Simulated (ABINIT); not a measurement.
# B2O3 (Cmc2_1): bands and cutoff in G0W0 with ABINIT, part 2 of 2

What does each rung of G0W0 on B2O3 (Cmc2_1) cost, and what does it buy?

ABINIT 10.8.3; PBEsol and many-body steps on it, plane waves. Known limits of the many-body steps: not at the basis limit; coarse k mesh.

So far. Step 3 (Screening, 3×3×2 mesh, 91 bands, screening to 68.6 eV): Local fields lower ε∞ by 4 %. On a Γ-centred mesh this coarse the value itself is usually too large, while a short band sum pulls it down. Step 4 (91 bands, 68.6 eV): The gap on the mesh goes from 8.55 eV to 11.11 eV, a correction of +2.55 eV.

### Step 6. 127 bands, 90.6 eV

This step: G0W0 on PBEsol, plane waves, norm-conserving pseudopotentials.

run.abi

```
acell 3*1.0 Angstrom
rprim 
  3.908652957500 -2.309224812200 0.000000000000
  3.908652957500 2.309224812200 0.000000000000
  0.000000000000 0.000000000000 4.133428500000
ntypat 2
znucl 5 8
natom 10
typat 1 1 1 1 2 2 2 2 2 2
xred 
  0.324448730000 0.005559930000 0.432205470000
  0.675551270000 0.994440070000 0.932205470000
  0.005559930000 0.324448730000 0.932205470000
  0.994440070000 0.675551270000 0.432205470000
  0.245118930000 0.754881070000 0.499814370000
  0.754881070000 0.245118930000 0.999814370000
  0.660523020000 0.921122190000 0.581586350000
  0.339476980000 0.078877810000 0.081586350000
  0.921122190000 0.660523020000 0.081586350000
  0.078877810000 0.339476980000 0.581586350000
pp_dirpath "pseudos"
pseudos "B.upf, O.upf"
ecut 36
ngkpt 3 3 2
nshiftk 1
shiftk 0 0 0
kptopt 1
chksymbreak 0
istwfk *1
occopt 1
irdwfk 1
optdriver 4
nband 127
gwcalctyp 0
ecutsigx 36
symsigma 1
nkptgw 2
kptgw 
  0.0000000000 0.0000000000 0.5000000000
  0.0000000000 0.0000000000 0.0000000000
bdgw 
  23 26
  23 26
ecuteps 3.33
irdscr 1
ppmodel 1
indata_prefix "in"
outdata_prefix "out"
tmpdata_prefix "tmp"
```

The run is started by

```console
> OMP_NUM_THREADS=1 mpirun -n 4 abinit run.abi > log
```

Numbers of over 12 decimals in the logs are rounded to 6 here.

Output:

```text
.Version 10.8.3 of ABINIT. v10.8.2 released Aug 2026.

 Symmetries : space group Cm c 2_1 (# 36); Bravais oC (1-face-center ortho.)
[... echo of the input left out ...]
== DATASET  1 ==================================================================
-   mpi_nproc: 4, omp_nthreads: 1 (-1 if OMP is not activated)

--- !DatasetInfo
iteration_state: {dtset: 1, }
dimensions: {natom: 10, nkpt: 8, mband: 127, nsppol: 1, nspinor: 1, nspden: 1, mpw: 5220, }
cutoff_energies: {ecut:  36.0, pawecutdg:  -1.0, }
electrons: {nelect:   4.80000000E+01, charge:   0.00000000E+00, occopt:   1.00000000E+00, tsmear:   1.00000000E-02, }

 SIGMA: Calculation of the GW corrections

 Based on a program developped by R.W. Godby, V. Olevano, G. Onida, and L. Reining.
 Incorporated in ABINIT by V. Olevano, G.-M. Rignanese, and M. Torrent.
.Using double precision arithmetic ; gwpc =  8

[... cell and pseudopotentials left out ...]
--------------------------------------------------------------------------------

 ==== K-mesh for the wavefunctions ====
 Number of points in the irreducible wedge :     8
[... list of points left out ...]
 Together with  4 symmetry operations and time-reversal symmetry
 yields    18 points in the full Brillouin Zone.

 ==== Q-mesh for screening function ====
 Number of points in the irreducible wedge :     8
[... list of points left out ...]
 Together with  4 symmetry operations and time-reversal symmetry
 yields    18 points in the full Brillouin Zone.

 vcoul_init : cutoff-mode = AUXILIARY_FUNCTION
 q-points for optical limit:   1
     1)      0.000010    0.000020    0.000030
 setmesh: FFT mesh size selected  =    54x   54x   48
          total number of points  =       139968

 Number of electrons calculated from density =   48.0000; Expected =   48.0000
[...]
number of omega for Sigma on real axis              0
 max omega for Sigma on real axis  [eV]           0.00
 zcut for avoiding poles [eV]                     0.10

 EPSILON^-1 parameters (SCR file):
 dimension of the eps^-1 matrix on file            151
 dimension of the eps^-1 matrix used               151
 number of plane-waves for wavefunctions          5217
 number of bands                                   127
 number of q-points in IBZ                           8
 number of frequencies                               2
 number of real frequencies                          1
 number of imag frequencies                          1

 matrix elements of self-energy operator (all in [eV])

 Perturbative Calculation

--- !SelfEnergy_ee
iteration_state: {dtset: 1, }
kpoint     : [   0.000,    0.000,    0.500, ]
spin       : 1
KS_gap     :    8.934
QP_gap     :   12.057
Delta_QP_KS:    3.124
data: !SigmaeeData |
     Band     E0 <VxcDFT>   SigX SigC(E0)      Z dSigC/dE  Sig(E)    E-E0       E
       23   3.071 -20.366 -26.306   4.546   0.830  -0.204 -21.524  -1.158   1.913
       24   3.071 -20.365 -26.306   4.546   0.830  -0.204 -21.523  -1.158   1.913
       25  12.004 -13.974  -7.476  -4.215   0.861  -0.161 -12.008   1.966  13.970
[...]
--- !SelfEnergy_ee
iteration_state: {dtset: 1, }
kpoint     : [   0.000,    0.000,    0.000, ]
spin       : 1
KS_gap     :    8.796
QP_gap     :   11.251
Delta_QP_KS:    2.455
data: !SigmaeeData |
     Band     E0 <VxcDFT>   SigX SigC(E0)      Z dSigC/dE  Sig(E)    E-E0       E
[...]
25  11.626 -12.858  -7.486  -3.851   0.870  -0.150 -11.535   1.323  12.949
       26  12.200 -13.065  -6.778  -3.932   0.865  -0.156 -11.028   2.037  14.237

== END DATASET(S) ==============================================================
================================================================================

 -outvars: echo values of variables after computation  --------
           etotal      0.0000000000E+00
            nband         127
             nkpt           8
          spgroup          36
 [... the other variables as echoed above ...]

 Calculation completed.
```

The job ended after 5.4 s (4 MPI ranks of Arm Neoverse V2, shared host; peak memory 0.7 GiB; 21 s of CPU time).

This step gave:

```
G0W0 gap on the points computed              : 11.04 eV
starting gap on the mesh                     : 8.555 eV
k of the valence top                         : 0, 0, 0.5
k of the conduction bottom                   : 0, 0, 0
Z at the valence top                         : 0.83
Z at the conduction bottom                   : 0.87
least direct G0W0 gap on the computed points : 11.25 eV
```

Against G0W0 in ABINIT (3×3×2 mesh, 91 bands, screening to 68.6 eV, Godby-Needs plasmon pole), the gap moves by −0.073 eV.

### Step 7. Screening, 3×3×2 mesh, 183 bands, screening to 120.8 eV

This step: RPA screening on PBEsol, plane waves, norm-conserving pseudopotentials.

run.abi: that of step 6 with these lines changed.

```diff
@@ -31,17 +31,8 @@
 irdwfk 1
-optdriver 4
-nband 127
-gwcalctyp 0
-ecutsigx 36
-symsigma 1
-nkptgw 2
-kptgw 
-  0.0000000000 0.0000000000 0.5000000000
-  0.0000000000 0.0000000000 0.0000000000
-bdgw 
-  23 26
-  23 26
-ecuteps 3.33
-irdscr 1
-ppmodel 1
+optdriver 3
+nband 183
+ecuteps 4.44
+inclvkb 2
+awtr 1
+symchi 1
 indata_prefix "in"
```

Output:

```text
.Version 10.8.3 of ABINIT. v10.8.2 released Aug 2026.

 Symmetries : space group Cm c 2_1 (# 36); Bravais oC (1-face-center ortho.)
[... echo of the input left out ...]
== DATASET  1 ==================================================================
-   mpi_nproc: 4, omp_nthreads: 1 (-1 if OMP is not activated)

--- !DatasetInfo
iteration_state: {dtset: 1, }
dimensions: {natom: 10, nkpt: 8, mband: 183, nsppol: 1, nspinor: 1, nspden: 1, mpw: 5220, }
cutoff_energies: {ecut:  36.0, pawecutdg:  -1.0, }
[...]
--------------------------------------------------------------------------------
[... chi0 elements left out ...]
 For q-point:  0.000010 0.000020 0.000030
  dielectric constant =   2.9138
  dielectric constant without local fields =   3.0965

  Average fulfillment of the sum rule on Im[epsilon] for q-point    1 :     72.46  [%]
[... wings left out ...]
  q-point number  2        q = ( 0.333333, 0.000000, 0.000000) [r.l.u.]
--------------------------------------------------------------------------------
[... chi0 elements left out ...]
  Average fulfillment of the sum rule on Im[epsilon] for q-point    2 :     78.60  [%]

 [... 6 further q-points ...]
```

It took 79 s on 4 MPI ranks; peak memory 1.6 GiB; 5.2 min of CPU time.

This step gave:

```
ε∞ with local fields, on this mesh, along the program's q direction : 2.914
the same without local fields                                       : 3.096
plasma frequency                                                    : 29.78 eV
plane waves in the screening matrix                                 : 217
```

### Step 8. 183 bands, 120.8 eV

This step: G0W0 on PBEsol, plane waves, norm-conserving pseudopotentials.

run.abi: that of step 7 with these lines changed.

```diff
@@ -31,8 +31,17 @@
 irdwfk 1
-optdriver 3
+optdriver 4
 nband 183
+gwcalctyp 0
+ecutsigx 36
+symsigma 1
+nkptgw 2
+kptgw 
+  0.0000000000 0.0000000000 0.5000000000
+  0.0000000000 0.0000000000 0.0000000000
+bdgw 
+  23 26
+  23 26
 ecuteps 4.44
-inclvkb 2
-awtr 1
-symchi 1
+irdscr 1
+ppmodel 1
 indata_prefix "in"
```

Output:

```text
.Version 10.8.3 of ABINIT. v10.8.2 released Aug 2026.

 Symmetries : space group Cm c 2_1 (# 36); Bravais oC (1-face-center ortho.)
[... echo of the input left out ...]
== DATASET  1 ==================================================================
-   mpi_nproc: 4, omp_nthreads: 1 (-1 if OMP is not activated)

--- !DatasetInfo
iteration_state: {dtset: 1, }
dimensions: {natom: 10, nkpt: 8, mband: 183, nsppol: 1, nspinor: 1, nspden: 1, mpw: 5220, }
cutoff_energies: {ecut:  36.0, pawecutdg:  -1.0, }
[...]
Band     E0 <VxcDFT>   SigX SigC(E0)      Z dSigC/dE  Sig(E)    E-E0       E
[...]
25  11.626 -12.858  -7.486  -3.934   0.867  -0.153 -11.611   1.248  12.873
       26  12.200 -13.065  -6.778  -4.141   0.863  -0.159 -11.214   1.851  14.052

== END DATASET(S) ==============================================================
================================================================================

 -outvars: echo values of variables after computation  --------
           etotal      0.0000000000E+00
            nband         183
             nkpt           8
          spgroup          36
 [... the other variables as echoed above ...]

 Calculation completed.
```

Run time: 9.2 s. Hardware: 4 MPI ranks; peak memory 1.2 GiB.

This step gave:

* G0W0 gap on the points computed: 11.09 eV
* starting gap on the mesh: 8.555 eV
* k of the valence top: 0, 0, 0.5
* k of the conduction bottom: 0, 0, 0
* least direct G0W0 gap on the computed points: 11.30 eV

Against G0W0 in ABINIT (3×3×2 mesh, 127 bands, screening to 90.6 eV, Godby-Needs plasmon pole), the gap moves by +0.051 eV.

### Step 9. Screening, 3×3×2 mesh, 260 bands, screening to 157 eV

This step: RPA screening on PBEsol, plane waves, norm-conserving pseudopotentials.

run.abi: that of step 8 with these lines changed.

```diff
@@ -31,17 +31,8 @@
 irdwfk 1
-optdriver 4
-nband 183
-gwcalctyp 0
-ecutsigx 36
-symsigma 1
-nkptgw 2
-kptgw 
-  0.0000000000 0.0000000000 0.5000000000
-  0.0000000000 0.0000000000 0.0000000000
-bdgw 
-  23 26
-  23 26
-ecuteps 4.44
-irdscr 1
-ppmodel 1
+optdriver 3
+nband 260
+ecuteps 5.77
+inclvkb 2
+awtr 1
+symchi 1
 indata_prefix "in"
```

Output:

```text
.Version 10.8.3 of ABINIT. v10.8.2 released Aug 2026.

 Symmetries : space group Cm c 2_1 (# 36); Bravais oC (1-face-center ortho.)
[... echo of the input left out ...]
== DATASET  1 ==================================================================
-   mpi_nproc: 4, omp_nthreads: 1 (-1 if OMP is not activated)

--- !DatasetInfo
iteration_state: {dtset: 1, }
dimensions: {natom: 10, nkpt: 8, mband: 260, nsppol: 1, nspinor: 1, nspden: 1, mpw: 5220, }
cutoff_energies: {ecut:  36.0, pawecutdg:  -1.0, }
[...]
--------------------------------------------------------------------------------
[... chi0 elements left out ...]
 For q-point:  0.000010 0.000020 0.000030
  dielectric constant =   2.8916
  dielectric constant without local fields =   3.1002

  Average fulfillment of the sum rule on Im[epsilon] for q-point    1 :     80.15  [%]
[... wings left out ...]
  q-point number  2        q = ( 0.333333, 0.000000, 0.000000) [r.l.u.]
--------------------------------------------------------------------------------
[... chi0 elements left out ...]
  Average fulfillment of the sum rule on Im[epsilon] for q-point    2 :     84.80  [%]

 [... 6 further q-points ...]
```

Wall time 2.3 min (4 MPI ranks); peak memory 2.2 GiB; 9.2 min of CPU time.

Numbers from this step:

```
ε∞ with local fields, on this mesh, along the program's q direction : 2.892
the same without local fields                                       : 3.100
plasma frequency                                                    : 29.78 eV
plane waves in the screening matrix                                 : 331
```

### Step 10. 260 bands, 157 eV

This step: G0W0 on PBEsol, plane waves, norm-conserving pseudopotentials.

run.abi: that of step 9 with these lines changed.

```diff
@@ -31,8 +31,17 @@
 irdwfk 1
-optdriver 3
+optdriver 4
 nband 260
+gwcalctyp 0
+ecutsigx 36
+symsigma 1
+nkptgw 2
+kptgw 
+  0.0000000000 0.0000000000 0.5000000000
+  0.0000000000 0.0000000000 0.0000000000
+bdgw 
+  23 26
+  23 26
 ecuteps 5.77
-inclvkb 2
-awtr 1
-symchi 1
+irdscr 1
+ppmodel 1
 indata_prefix "in"
```

Output:

```text
.Version 10.8.3 of ABINIT. v10.8.2 released Aug 2026.

 Symmetries : space group Cm c 2_1 (# 36); Bravais oC (1-face-center ortho.)
[... echo of the input left out ...]
== DATASET  1 ==================================================================
-   mpi_nproc: 4, omp_nthreads: 1 (-1 if OMP is not activated)

--- !DatasetInfo
iteration_state: {dtset: 1, }
dimensions: {natom: 10, nkpt: 8, mband: 260, nsppol: 1, nspinor: 1, nspden: 1, mpw: 5220, }
cutoff_energies: {ecut:  36.0, pawecutdg:  -1.0, }
[...]
Band     E0 <VxcDFT>   SigX SigC(E0)      Z dSigC/dE  Sig(E)    E-E0       E
[...]
25  11.626 -12.858  -7.486  -3.989   0.865  -0.156 -11.661   1.197  12.823
       26  12.200 -13.065  -6.778  -4.273   0.862  -0.160 -11.329   1.736  13.936

== END DATASET(S) ==============================================================
================================================================================

 -outvars: echo values of variables after computation  --------
           etotal      0.0000000000E+00
            nband         260
             nkpt           8
          spgroup          36
 [... the other variables as echoed above ...]

 Calculation completed.
```

Wall time 22 s (4 MPI ranks); peak memory 1.9 GiB.

Numbers from this step:

| Item | Value |
| --- | --- |
| G0W0 gap on the points computed | 11.18 eV |
| starting gap on the mesh | 8.555 eV |
| k of the valence top | 0, 0, 0.5 |
| k of the conduction bottom | 0, 0, 0 |
| least direct G0W0 gap on the computed points | 11.41 eV |

Against G0W0 in ABINIT (3×3×2 mesh, 183 bands, screening to 120.8 eV, Godby-Needs plasmon pole), the gap moves by +0.095 eV.

### Step 11. Screening, 3×3×2 mesh, 366 bands, screening to 201.4 eV

This step: RPA screening on PBEsol, plane waves, norm-conserving pseudopotentials.

run.abi: that of step 10 with these lines changed.

```diff
@@ -31,17 +31,8 @@
 irdwfk 1
-optdriver 4
-nband 260
-gwcalctyp 0
-ecutsigx 36
-symsigma 1
-nkptgw 2
-kptgw 
-  0.0000000000 0.0000000000 0.5000000000
-  0.0000000000 0.0000000000 0.0000000000
-bdgw 
-  23 26
-  23 26
-ecuteps 5.77
-irdscr 1
-ppmodel 1
+optdriver 3
+nband 366
+ecuteps 7.4
+inclvkb 2
+awtr 1
+symchi 1
 indata_prefix "in"
```

Output:

```text
.Version 10.8.3 of ABINIT. v10.8.2 released Aug 2026.

 Symmetries : space group Cm c 2_1 (# 36); Bravais oC (1-face-center ortho.)
[... echo of the input left out ...]
== DATASET  1 ==================================================================
-   mpi_nproc: 4, omp_nthreads: 1 (-1 if OMP is not activated)

--- !DatasetInfo
iteration_state: {dtset: 1, }
dimensions: {natom: 10, nkpt: 8, mband: 366, nsppol: 1, nspinor: 1, nspden: 1, mpw: 5220, }
cutoff_energies: {ecut:  36.0, pawecutdg:  -1.0, }
[...]
--------------------------------------------------------------------------------
[... chi0 elements left out ...]
 For q-point:  0.000010 0.000020 0.000030
  dielectric constant =   2.8844
  dielectric constant without local fields =   3.1015

  Average fulfillment of the sum rule on Im[epsilon] for q-point    1 :     86.11  [%]
[... wings left out ...]
  q-point number  2        q = ( 0.333333, 0.000000, 0.000000) [r.l.u.]
--------------------------------------------------------------------------------
[... chi0 elements left out ...]
  Average fulfillment of the sum rule on Im[epsilon] for q-point    2 :     89.50  [%]

 [... 6 further q-points ...]
```

Run time: 3.7 min. Hardware: 4 MPI ranks; peak memory 2.9 GiB; 15 min of CPU time.

Numbers from this step:

```
ε∞ with local fields, on this mesh, along the program's q direction : 2.884
the same without local fields                                       : 3.102
plasma frequency                                                    : 29.78 eV
plane waves in the screening matrix                                 : 469
```

### Step 12. 366 bands, 201.4 eV

This step: G0W0 on PBEsol, plane waves, norm-conserving pseudopotentials.

run.abi: that of step 11 with these lines changed.

```diff
@@ -31,8 +31,17 @@
 irdwfk 1
-optdriver 3
+optdriver 4
 nband 366
+gwcalctyp 0
+ecutsigx 36
+symsigma 1
+nkptgw 2
+kptgw 
+  0.0000000000 0.0000000000 0.5000000000
+  0.0000000000 0.0000000000 0.0000000000
+bdgw 
+  23 26
+  23 26
 ecuteps 7.4
-inclvkb 2
-awtr 1
-symchi 1
+irdscr 1
+ppmodel 1
 indata_prefix "in"
```

Output:

```text
.Version 10.8.3 of ABINIT. v10.8.2 released Aug 2026.

 Symmetries : space group Cm c 2_1 (# 36); Bravais oC (1-face-center ortho.)
[... echo of the input left out ...]
== DATASET  1 ==================================================================
-   mpi_nproc: 4, omp_nthreads: 1 (-1 if OMP is not activated)

--- !DatasetInfo
iteration_state: {dtset: 1, }
dimensions: {natom: 10, nkpt: 8, mband: 366, nsppol: 1, nspinor: 1, nspden: 1, mpw: 5220, }
cutoff_energies: {ecut:  36.0, pawecutdg:  -1.0, }
[...]
Band     E0 <VxcDFT>   SigX SigC(E0)      Z dSigC/dE  Sig(E)    E-E0       E
[...]
25  11.626 -12.858  -7.486  -4.052   0.864  -0.158 -11.717   1.141  12.766
       26  12.200 -13.065  -6.778  -4.365   0.861  -0.161 -11.409   1.656  13.856

== END DATASET(S) ==============================================================
================================================================================

 -outvars: echo values of variables after computation  --------
           etotal      0.0000000000E+00
            nband         366
             nkpt           8
          spgroup          36
 [... the other variables as echoed above ...]

 Calculation completed.
```

Wall time 55 s (4 MPI ranks); peak memory 2.8 GiB.

This step gave:

```yaml
g0w0_gap_on_the_points_computed: 11.25 eV
starting_gap_on_the_mesh: 8.555 eV
k_of_the_valence_top: 0, 0, 0.5
k_of_the_conduction_bottom: 0, 0, 0
least_direct_g0w0_gap_on_the_computed_points: 11.47 eV
```

Against G0W0 in ABINIT (3×3×2 mesh, 260 bands, screening to 157 eV, Godby-Needs plasmon pole), the gap moves by +0.067 eV.

### Step 13. Side by side

Times are wall times on 4 MPI ranks of Arm Neoverse V2, shared host, good to a factor of about two. A run's time includes the screening step that it read.

```
                run   mesh  bands  screening cutoff (eV)  DFT gap (eV)  gap on the mesh (eV)  direct (eV)  ε∞ used     time
  91 bands, 68.6 eV  3×3×2     91                   68.6         8.555                11.109       11.310     2.93     37 s
 127 bands, 90.6 eV  3×3×2    127                   90.6         8.555                11.036       11.251     2.93     59 s
183 bands, 120.8 eV  3×3×2    183                  120.8         8.555                11.087       11.304     2.91     88 s
  260 bands, 157 eV  3×3×2    260                    157         8.555                11.182       11.407     2.89  2.7 min
366 bands, 201.4 eV  3×3×2    366                  201.4         8.555                11.249       11.470     2.88  4.6 min
```

### Step 14. Results

| Quantity | Value |
| --- | --- |
| 91 bands, 68.6 eV | 11.109 eV |
| 127 bands, 90.6 eV | 11.036 eV |
| 183 bands, 120.8 eV | 11.087 eV |
| 260 bands, 157 eV | 11.182 eV |
| 366 bands, 201.4 eV | 11.249 eV |
| known limits | not at the basis limit; coarse k mesh |

From the first rung to the last the gap moves by +0.14 eV for 7.6 times the time. In the G0W0 runs levels were corrected at 2 k points alone, so a gap called «on the mesh» is the least over those, and an edge elsewhere would be missed. The 3×3×2 mesh is coarse for this cell, which bears on the long-range parts of exchange and screening.

[Paths, hosts, dates, memory and timing lines, banners, echoed tables and standing remarks are left out of the program output.]

[Logs are printed without paths, hosts, clocks, repeated set-up lines and the standing remarks that a program may print on its own settings, such as how far it seeks lower states.]

[Runs of the session that timed out or met a known fault of the program may be left out.]

[Hosts, paths, dates, database ids (printed as entryN), source tags and the programs' standing remarks are cut or masked in the printed files.]

[G0W0 gaps are taken among the corrected bands and points alone; a level outside them can change the order at an edge.]

[Where the unnamed code stands beside ABINIT at settings called matched, ABINIT's density can come from a denser mesh and the files from another edition; pairs whose starting gaps differed by over 0.03 eV were left out, so agreement reads better than it is.]
